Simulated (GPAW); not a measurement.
# Quasiparticle gap of InS (Pnnm) in GPAW, part 2 of 2

How does a plane-wave GW calculation on InS (Pnnm) run from the first input to the gap?

GPAW 26.7.0; LDA and many-body steps on it, plane waves. Known limits of the many-body steps: not at the basis limit; no spin-orbit coupling; coarse k mesh.

So far. Step 3 (Bands along the symmetry lines): The gap is 0.510 eV, −0.413 eV from the run before at this level. Step 4 (Empty states on the mesh, 4×2×4 mesh, 159 bands): On this mesh the gap is 1.027 eV. The earlier step found 0.923 eV, so this mesh misses an edge.

The database entry behind the starting cell differs from later determinations by our own check (old, unrefined inner coordinates), so it need not match the best structure at ambient conditions.

### Step 5. Screening and self-energy, 4×2×4 mesh, 149 bands, screening to 50 eV

Now the one-shot GW correction: screening in the RPA, then the self-energy of the levels asked for.

This step: G0W0 on LDA, plane waves, PAW.

run.py reads:

```python
import json
import numpy as np
from gpaw.mpi import world
from gpaw.response.g0w0 import G0W0

gw = G0W0('full.gpw',
    filename='gw',
    kpts=[0, 15, 17],
    bands=(36, 40),
    ecut=50,
    nbands=149,
    integrate_gamma='WS',
    ppa=True)
gw.calculate()
res = {mode: {k: v for k, v in r.items() if k != 'sigma_eskwn'}
       for mode, r in gw.all_results.items()}

if world.rank == 0:
    with open('result.json', 'w') as f:
        json.dump(res, f, default=lambda x: x.tolist())
```

Run with:

```bash
> mpirun -n 8 gpaw python run.py
```

Numbers of over 12 decimals in the logs are rounded to 6 here.

Output:

```text
Using integrator: PointIntegrator
FrequencyGridDescriptor(from 0.000+0.000j to 0.000+27.211j eV, 2 points)
Nonperiodic BCs:  [False False False]
Using integrator: PointIntegrator
FrequencyGridDescriptor(from 0.000+0.000j to 0.000+27.211j eV, 2 points)
Nonperiodic BCs:  [False False False]
  ___  _ _ _
 |   || | | |
 | | || | | |
 |__ ||_____|
 |___|

BZ k-points: Symmetries present (total): 4

  [... matrices ...]
32 k-points: 4 x 2 x 4 Monkhorst-Pack grid + [1/8,1/4,1/8]
18 k-points in the irreducible part of the Brillouin zone
       k-points in crystal coordinates                weights
   0:     0.00000000    0.00000000    0.00000000          1/32
   1:     0.00000000    0.00000000    0.25000000          2/32
   2:     0.00000000    0.00000000    0.50000000          1/32
   3:     0.00000000    0.50000000    0.00000000          1/32
   4:     0.00000000    0.50000000    0.25000000          2/32
   5:     0.00000000    0.50000000    0.50000000          1/32
   6:     0.25000000    0.00000000    0.00000000          2/32
   7:     0.25000000    0.00000000    0.25000000          4/32
   8:     0.25000000    0.00000000    0.50000000          2/32
   9:     0.25000000    0.50000000    0.00000000          2/32
          ...
  17:     0.50000000    0.50000000    0.50000000          1/32

Distributing spins, k-points and bands (1 x 3 x 4) over 8 processes
Number of blocks: 1

Quasi particle states:
k-points (IBZ indices): [0, 15, 17]
Band range: (36, 40)
  [... matrices ...]
Computational parameters:
Plane wave cut-off: 50 eV
Number of bands: 149
Coulomb cutoff: None
Broadening: 0.1 eV

fxc modes: GW
Kernel: RPA
Using Godby-Needs plasmon-pole approximation:
  Fitting energy: i*E0, E0 = 1.000 Hartree
Summing all q:

Calculating screened Coulomb potential
No Coulomb truncation
FrequencyGridDescriptor(from 0.000+0.000j to 0.000+27.211j eV, 2 points)
Removing empty qpoint cache files...

Calculating chi0 body with:
    Ground state adapter containing:
    Number of spins: 1
    Number of kpoints: 32
    Number of irreducible kpoints: 18
    Number of completely occupied states: 38
    Number of partially occupied states: 38
    Occupied states memory: 15.029296875 M / cpu

    Linear response parametrization:
    q_c: [0.0, 0.0, 0.0]
    Number of frequency points: 2
    Planewave cutoff: 50.0
    Number of bands: 149
    Number of planewaves: 149
    Broadening (eta): 1e-06
    comm.size: 8
    kncomm.size: 8
    blockcomm.size: 1

    Memory estimate of potentially large arrays:
        chi0_wGG: 0.677521 M / cpu
Integrating chi0 body.

Symmetries of q_c:
    Direct symmetries (Uq -> q): 4
    Indirect symmetries (TUq -> q): 0
In total 4 allowed symmetries.

  [... matrices ...]
18 groups of equivalent kpoints. 43.75% reduction.

Integral kind: response function
Integrating chi0 head and wings.

Symmetries of q_c:
    Direct symmetries (Uq -> q): 4
    Indirect symmetries (TUq -> q): 0
In total 4 allowed symmetries.

  [... matrices ...]
18 groups of equivalent kpoints. 43.75% reduction.

Integral kind: response function wings

Calculating chi0 body with:
    Ground state adapter containing:
    Number of spins: 1
    Number of kpoints: 32
    Number of irreducible kpoints: 18
    Number of completely occupied states: 38
    Number of partially occupied states: 38
    Occupied states memory: 15.029296875 M / cpu

    Linear response parametrization:
[... the further q-points ...]

Results:
f:      Occupation numbers
eps:     KS-eigenvalues [eV]
vxc:     KS vxc [eV]
exx:     Exact exchange [eV]
sigma:   Self-energies [eV]
dsigma:  Self-energy derivatives
Z:       Renormalization factors
qp:      QP-energies [eV]

k-point 0 (0): (0.000, 0.000, 0.000)                GW
band       f     eps     vxc     exx   sigma  dsigma       Z      qp
                                                                   GW
  36   1.000   4.148 -15.921 -18.374   2.672  -0.297   0.771   4.318
  37   1.000   4.381 -14.976 -16.378   1.759  -0.285   0.778   4.659
  38   0.000   6.497 -15.385 -11.804  -2.274  -0.258   0.795   7.535
  39   0.000   7.645 -16.044 -11.872  -2.761  -0.279   0.782   8.749

k-point 1 (15): (0.500, 0.500, 0.000)                GW
band       f     eps     vxc     exx   sigma  dsigma       Z      qp
                                                                   GW
  36   1.000   5.205 -15.464 -16.749   1.674  -0.275   0.785   5.510
  37   1.000   5.205 -15.464 -16.749   1.675  -0.275   0.785   5.511
  38   0.000   7.011 -13.429  -9.210  -3.007  -0.246   0.802   7.984
  39   0.000   7.011 -13.429  -9.210  -3.006  -0.246   0.802   7.985

k-point 2 (17): (0.500, 0.500, 0.500)                GW
band       f     eps     vxc     exx   sigma  dsigma       Z      qp
                                                                   GW
  36   1.000   4.326 -14.782 -16.718   2.133  -0.285   0.779   4.479
  37   1.000   4.326 -14.782 -16.718   2.134  -0.284   0.779   4.480
  38   0.000   6.232 -14.521 -10.528  -2.626  -0.252   0.799   7.324
  39   0.000   6.232 -14.521 -10.528  -2.624  -0.252   0.799   7.325
```

Elapsed: 2.4 min, on 8 MPI ranks of Arm Neoverse V2, shared host; peak memory 3.1 GiB; 17 min of CPU time.

This step gave:

```yaml
g0w0_gap_on_the_points_computed: 1.813 eV
least_direct_g0w0_gap_on_the_computed_points: 2.473 eV
z_at_the_valence_top: 0.7845
z_at_the_conduction_bottom: 0.7986
starting_gap_on_the_mesh: 1.027 eV
k_of_the_valence_top: 0.5, 0.5, 0
k_of_the_conduction_bottom: 0.5, 0.5, 0.5
```

The gap on the mesh goes from 1.03 eV to 1.81 eV, a correction of +0.79 eV. The start differs from the 0.92 eV found before because the two sample other k points.

Limits: finite bands, cutoff and mesh; no spin-orbit coupling; coarse k mesh. v1 is the top filled band, c1 the lowest empty one. Levels before and after the correction, in eV, zero at the valence-band top of each column:

|  | conduction bottom | valence top |
| --- | --- | --- |
| Kohn-Sham | 1.03 | 0.00 |
| G0W0 | 1.81 | 0.00 |

|  | level | energy (eV) |
| --- | --- | --- |
| Kohn-Sham | (0.5 0.5 0) v2-v1 | 0.000 |
| Kohn-Sham | (0.5 0.5 0) c1-c2 | 1.806 |
| Kohn-Sham | (0.5 0.5 0.5) v2-v1 | -0.880 |
| Kohn-Sham | (0.5 0.5 0.5) c1-c2 | 1.027 |
| G0W0 | (0.5 0.5 0) v2-v1 | -0.001 |
| G0W0 | (0.5 0.5 0) c1-c2 | 2.473 |
| G0W0 | (0.5 0.5 0.5) v2-v1 | -1.031 |
| G0W0 | (0.5 0.5 0.5) c1-c2 | 1.813 |

### Step 6. Where the time went

Times are wall times on 8 MPI ranks of Arm Neoverse V2, shared host, good to a factor of about two.

| step | time | share | memory (GiB) |
| --- | --- | --- | --- |
| ground state | 32 s | 10 % | 1.7 |
| bands along the symmetry lines | 69 s | 22 % | 2.1 |
| empty states on the mesh | 77 s | 24 % | 1.8 |
| screening and self-energy | 2.4 min | 44 % | 3.1 |

### Step 7. Outcome

```
LDA gap                              : 0.51 eV, indirect
G0W0 gap on the mesh                 : 1.81 eV
G0W0 gap over the zone (rigid shift) : 1.30 eV
GW settings                          : 4×2×4 mesh, 149 bands, screening to 50 eV, Godby-Needs plasmon pole
known limits                         : not at the basis limit; no spin-orbit coupling; coarse k mesh
```

What this shows: G0W0 moves the gap on the mesh from 1.03 eV to 1.81 eV (+0.79 eV), with Z of 0.78 and 0.80 at the edges. The mesh misses the band edges by 0.52 eV in all; a rigid shift gives 1.30 eV for the zone. Only 3 of the mesh's irreducible points were corrected, so a valley elsewhere could overtake. The dearest step here is «screening and self-energy». Bands and cutoff are finite, so the gap is not at the basis limit. The miss can reach some tenths of an eV and take either sign; the mesh is an error of its own. These stock PAW sets were not made for GW. In the G0W0 run levels were corrected at 3 k points alone, so a gap called «on the mesh» is the least over those, and an edge elsewhere would be missed. A denser mesh or path gives a starting gap of 0.51 eV: the GW mesh misses a band edge, so its gaps are not the fundamental one. The 4×2×4 mesh is coarse for this cell, which bears on the long-range parts of exchange and screening. The many-body steps are scalar-relativistic: spin-orbit coupling is not in them.

[Paths, hosts, dates, memory and timing lines, banners, echoed tables and standing remarks are left out of the program output.]

[Logs are printed without paths, hosts, clocks, repeated set-up lines and the standing remarks that a program may print on its own settings, such as how far it seeks lower states.]

[Runs of the session that timed out or met a known fault of the program may be left out.]

[Hosts, paths, dates, database ids (printed as entryN), source tags and the programs' standing remarks are cut or masked in the printed files.]
